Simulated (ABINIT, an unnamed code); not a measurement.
The system is ZnS, space group F-43m.

```yaml
crystal:
  lattice:
    - [0.00000, 2.64763, 2.64763]
    - [2.64763, 0.00000, 2.64763]
    - [2.64763, 2.64763, 0.00000]
  atoms:
    - { symbol: Zn, position: [0.25000, 0.25000, 0.25000] }
    - { symbol: S, position: [0.00000, 0.00000, 0.00000] }
```

Level of theory: DFT LDA, scalar-relativistic, plane waves, PseudoDojo norm-conserving pseudopotentials, in the unnamed code. Settings: cutoff 1034.03 eV, 8×8×8 k-mesh, fixed occupations.

No LO-TO term; unit eigenvectors of the mass-weighted matrix.

The database entry behind the starting cell differs from later determinations by our own check (about 0.1 % short), so it need not match the best structure at ambient conditions.

**Question.** What does the calculation give for the vibrational modes at Γ?

2 atoms give 6 modes, of which three are translations at zero and 3 are optical. In the optical mode the centre of mass rests, so S takes the share M(Zn)/(M(S) + M(Zn)) = 67 % of the kinetic energy. The highest mode in this list at Γ, 291.9 cm⁻¹, has its largest share on S (67 % of the kinetic energy).

Modes at Γ, with each element's share of the kinetic energy:

```
mode  frequency (cm⁻¹)  symmetry  Zn %  S %
   1               0.0        T2    67   33
   2               0.0        T2    67   33
   3               0.0        T2    67   33
   4             291.9        T2    33   67
   5             291.9        T2    33   67
   6             291.9        T2    33   67
```

Displacements in mode 4 (291.9 cm⁻¹), the largest set to 1:
```
Zn1  0.00  0.00 -0.49
S2   0.00  0.00  1.00
```

The run (unnamed code, DFPT phonons, LDA, ZnS, 2 atoms, k-mesh 8×8×8, cutoff 1034 eV) took 34 s on 4 threads of Intel Xeon at 2.70GHz, shared host.

[Host names and launcher messages were left out of these logs when they were recorded.]

[Logs are printed without paths, hosts, clocks, repeated set-up lines and the standing remarks that a program may print on its own settings, such as how far it seeks lower states.]

[Hosts, paths, dates, database ids (printed as entryN), source tags and the programs' standing remarks are cut or masked in the printed files.]
